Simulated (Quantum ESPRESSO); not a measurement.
# Bands by layer and vacuum level of monolayer T-SnSe2, strain +1 %, part 2 of 2

Wanted: the bands by layer, the work function or ionisation potential, and valence spectra of monolayer T-SnSe2, strain +1 %. Spin–orbit coupling is left out of the bands unless a step names it.

Quantum ESPRESSO 7.5; DFT, PBEsol, plane waves, ultrasoft GBRV pseudopotentials, scalar-relativistic.

So far, gap on the k-mesh (eV): step 3 (relaxation) 0.803; step 4 (self-consistent run) 0.805.

## Step 6: Bands by layer

The bands are solved at chosen points on the fixed potential, and their plane-wave coefficients give each state's share by layer.

File bands.in:

```
&control
  calculation = 'bands'
  prefix = 'pes'
  outdir = './tmp'
  pseudo_dir = './pp'
  verbosity = 'high'
/
&system
  ibrav = 0
  nat = 3
  ntyp = 2
  ecutwfc = 40.0
  ecutrho = 200.0
  occupations = 'smearing'
  nbnd = 21
  smearing = 'fd'
  degauss = 0.00147
/
&electrons
  conv_thr = 1.8e-08
  mixing_beta = 0.3
  electron_maxstep = 120
  mixing_mode = 'local-TF'
  diago_full_acc = .true.
/
ATOMIC_SPECIES
Se 78.9710 se_pbesol_v1.uspp.F.UPF
Sn 118.7100 sn_pbesol_v1.4.uspp.F.UPF
CELL_PARAMETERS angstrom
 3.849110130 0.000000000 0.000000000
 -1.924555060 3.333425600 0.000000000
 0.000000000 0.000000000 18.055729110
ATOMIC_POSITIONS crystal
Se 0.333333330 0.666666670 0.586721700
Sn 0.000000000 0.000000000 0.500000000
Se 0.666666670 0.333333330 0.413278300
K_POINTS crystal
48
 0.33333333 0.33333333 0.00000000 1
 0.31666667 0.31666667 0.00000000 1
 0.30000000 0.30000000 0.00000000 1
 0.28333333 0.28333333 0.00000000 1
 0.26666667 0.26666667 0.00000000 1
 0.25000000 0.25000000 0.00000000 1
 ! [... 40 more points ...]
 0.36666667 0.26666667 0.00000000 1
 0.35000000 0.30000000 0.00000000 1
```

Run with:

```
$ OMP_NUM_THREADS=1 mpirun -n 4 pw.x -nk 4 -in bands.in > bands.out
```

Elapsed: 44 s, on 4 MPI ranks of Arm Neoverse V2, shared host; 2.9 min of CPU time.

A(k,E), total over k along the path and E. Zero: valence-band maximum.

Ten even steps from '_' (0.04 eV⁻¹) to '@' (3.20 eV⁻¹), each cell a mean:
```
**++--::--==++====--::::--::::--****==----======--==****++**
__....::----==++==--++******++++--................--::..____
______________..==++--::::::--::::----------------..________
__________________..--::....----::..________________________
____________________..::----..______________________________
......::::::--------::......::----..____________________....
::::::::......____..::------::....::--..__________..::--::::
______________________......__________::--::::..::--..______
______________________..........________....::::::__________
____............::==++##%%##++==----------------::....______
++++==------++####**##@@@@@@%%**==========++++++******++++++
::::------======--++%%++====######==::..............::::::::
______..::--::..==++..______..----++**==--::::::....________
____::--::..::++==..__________..--..::--++********++--::____
------::--==++--__________________--::__________..--======--
%%**++====--..______________________::--..__________..==**%%
::::::::..____________________________..::--::::::------::::
____________________________________________........________
________________....::::::::::::..__________________________
__________..::--::::..........::::--::..____________________
______..::::..______________________..::--..________________
------::..________________________________::----------------
```
Columns: k along the path (Å⁻¹) from 0 to 2.57; rows upwards: E (eV) from -7.29 to 5.50.

A(k,E), top over k along the path and E. Zero: valence-band maximum.

Values in eV⁻¹, 12 rows by 16 columns, each cell a mean:
```
0.30 0.26 0.31 0.41 0.33 0.25 0.28 0.27 0.34 0.29 0.24 0.26 0.26 0.34 0.37 0.31
0.03 0.04 0.05 0.09 0.24 0.28 0.15 0.21 0.23 0.20 0.19 0.20 0.20 0.12 0.03 0.03
0.04 0.05 0.07 0.10 0.13 0.12 0.18 0.16 0.11 0.06 0.03 0.03 0.03 0.03 0.03 0.04
0.26 0.24 0.22 0.17 0.14 0.18 0.19 0.20 0.17 0.21 0.16 0.06 0.04 0.12 0.24 0.26
0.04 0.05 0.05 0.05 0.06 0.10 0.16 0.13 0.11 0.10 0.14 0.24 0.25 0.18 0.06 0.05
0.38 0.32 0.31 0.42 0.58 0.70 0.95 0.83 0.51 0.45 0.48 0.50 0.50 0.48 0.40 0.39
0.19 0.27 0.39 0.39 0.37 0.51 0.27 0.38 0.56 0.46 0.25 0.16 0.15 0.15 0.20 0.19
0.14 0.26 0.25 0.30 0.30 0.05 0.03 0.04 0.15 0.22 0.31 0.37 0.38 0.38 0.28 0.14
0.52 0.38 0.31 0.16 0.03 0.02 0.02 0.02 0.03 0.11 0.20 0.12 0.07 0.11 0.32 0.52
0.06 0.06 0.04 0.03 0.03 0.04 0.04 0.04 0.03 0.03 0.04 0.14 0.19 0.17 0.11 0.06
0.02 0.02 0.04 0.13 0.17 0.18 0.19 0.18 0.18 0.16 0.08 0.03 0.02 0.02 0.02 0.02
0.09 0.11 0.11 0.05 0.02 0.02 0.02 0.02 0.02 0.03 0.09 0.13 0.12 0.11 0.10 0.08
```
Columns: k along the path (Å⁻¹) from 0 to 2.57; rows upwards: E (eV) from -7.29 to 5.50.

A(k,E), middle over k along the path and E. Zero: valence-band maximum.

Ten even steps from '_' (0.01 eV⁻¹) to '@' (0.67 eV⁻¹), each cell a mean:
```
%%##++----====--====::......::--####++--==--------++##%%%%%%
....::====++++**====##@@@@@@%%**--........______..::........
____________..::==++==--------::::::::::..........__________
__________________..::......::::..__________________________
______________________..::..________________________________
..........::::::::::..______..::::..______________________..
::::........________..::::::..____::::..____________::::::::
________________________..____________::::::....::::..______
__________________________________________..::::..__________
__________________....::::::..______________________________
::::..........::::::::======--::..........::::::::::::::::::
..................::==::..::------::..__________________....
________....____::--..________::..::----::::......__________
______......::==--______________::....::--==++++++==::..____
....::::--====::__________________::..__________..::--::::..
**++++==--::..______________________::::..__________..--++**
::::::....____________________________..::::::....::::::::::
____________________________________________......__________
________________..::----------::....________________________
__________..--==--::::::::::::::--==--..____________________
____..::====::______________________..--==::....____________
++++==--..______________________________..--==========++++++
```
Columns: k along the path (Å⁻¹) from 0 to 2.57; rows upwards: E (eV) from -7.29 to 5.50.

Peaks of A(k,E) at the labelled points: for each region the eleven nearest the zero at most, each over 6 % of that point's highest, and the highest may be left out; weight and spread sum the levels within three half widths or 0.3 eV, so near peaks share levels. Peaks of the spectral function, the first 40 of 58 rows:

```
point  weight on  E (eV)  A (1/eV)  weight near the peak  rms spread of levels (eV)
    K      total   -7.17     1.608                     1                          0
    K      total   -3.63     3.528                     3                      0.189
    K      total   -3.29     2.306                     3                      0.189
    K      total   -0.77     3.215                     2                          0
    K      total    1.93     1.626                     1                          0
    K      total    5.39      3.19                     2                          0
    K        top   -7.17     0.198                 0.121                          0
    K        top   -3.63     0.897                 0.811                      0.196
    K        top   -3.27     0.678                 0.811                      0.196
    K        top   -0.77     1.067                 0.665                          0
    K        top    1.93     0.565                 0.349                          0
    K        top    5.39     0.815                  0.51                          0
    K     middle   -7.17     0.535                 0.335                          0
    K     middle   -3.65     0.712                 0.472                      0.102
    K     middle   -0.77     0.298                 0.184                          0
    K     middle    1.93     0.263                 0.162                          0
    K     middle    5.39     0.892                  0.56                          0
    Γ      total   -5.51     1.605                     1                          0
    Γ      total   -0.95     2.273                     3                      0.226
    Γ      total   -0.49     4.086                     5                      0.327
    Γ      total   -0.11     3.948                     4                      0.202
    Γ      total    1.55      1.73                     1                          0
    Γ      total    2.95     1.717                     1                          0
    Γ      total    4.55     3.316                     2                          0
    Γ        top   -5.51     0.426                 0.265                          0
    Γ        top   -0.95     0.695                 0.899                      0.227
    Γ        top   -0.49     1.237                 1.573                      0.329
    Γ        top   -0.11     1.296                 1.266                      0.202
    Γ        top    1.55     0.388                 0.219                          0
    Γ        top    2.95     0.374                 0.217                          0
    Γ        top    4.55     0.568                 0.335                          0
    Γ     middle   -5.51     0.456                 0.286                          0
    Γ     middle   -0.95     0.201                 0.294                      0.217
    Γ     middle   -0.49     0.397                 0.413                      0.306
    Γ     middle   -0.13     0.273                 0.329                      0.194
    Γ     middle    1.55     0.256                 0.151                          0
    Γ     middle    2.95     0.215                  0.12                          0
    Γ     middle    4.55      1.09                  0.68                          0
    M      total   -7.03     1.609                     1                          0
    M      total   -4.37     1.642                     1                          0
```

States with weight above 0.08 nearest the zero at K of the zone, within the window kept, -7.2 to 5.5 eV (levels that the program groups as degenerate share a row):

```
E (eV)  weight, total  weight, top  weight, middle
 -7.16           1.00         0.12            0.34
 -3.64           2.00         0.49            0.44
 -3.24           1.00         0.32            0.03
 -0.76           2.00         0.67            0.18
  1.93           1.00         0.35            0.16
  5.40           2.00         0.51            0.56
```

States with weight above 0.08 nearest the zero at Γ of the zone, within the window kept, -7.2 to 5.5 eV (levels that the program groups as degenerate share a row):

```
E (eV)  weight, total  weight, top  weight, middle
 -5.51           1.00         0.27            0.29
 -0.98           1.00         0.31            0.08
 -0.50           2.00         0.59            0.21
 -0.10           2.00         0.67            0.12
  1.55           1.00         0.22            0.15
  2.96           1.00         0.22            0.12
  4.56           2.00         0.34            0.68
```

States with weight above 0.08 nearest the zero at M of the zone, within the window kept, -7.2 to 5.5 eV (levels that the program groups as degenerate share a row):

```
E (eV)  weight, total  weight, top  weight, middle
 -7.02           1.00         0.16            0.30
 -4.37           1.00         0.27            0.15
 -2.27           1.00         0.24            0.18
 -2.22           1.00         0.29            0.18
 -0.62           1.00         0.31            0.11
 -0.30           1.00         0.37            0.02
  0.81           1.00         0.28            0.19
  4.07           1.00         0.26            0.09
```

## Step 7: Summary of results

| Item | Value |
| --- | --- |
| ionisation potential | 6.11 eV |
| electron affinity (Kohn–Sham) | 5.31 eV |

**Reading.** The valence top of monolayer T-SnSe2, strain +1 % lies 6.11 eV below the vacuum and the lowest empty level 5.31 eV. The gap on the path is indirect, from a point between Γ and M to M. The scalar-relativistic gap is 0.17 eV wider than in the crystal as given, the usual direction, since the bands that disperse along the stacking narrow in few sheets; relaxation of the sheet may add to it. The strain counts from the parent's lattice, not from this functional's own. Spin–orbit coupling is left out, which matters for the heavy atoms here. The affinity uses the Kohn–Sham gap, which is too small, so the true affinity is lower and the true ionisation potential usually higher.

[Logs are printed without paths, hosts, clocks, repeated set-up lines and the standing remarks that a program may print on its own settings, such as how far it seeks lower states.]

[Hosts, paths, dates, database ids (printed as entryN), source tags and the programs' standing remarks are cut or masked in the printed files.]

[Maps of the electrostatic potential energy from the unnamed code leave out the sawtooth potential of an applied field or a dipole correction, so their vacuum need not be flat; work functions include it.]
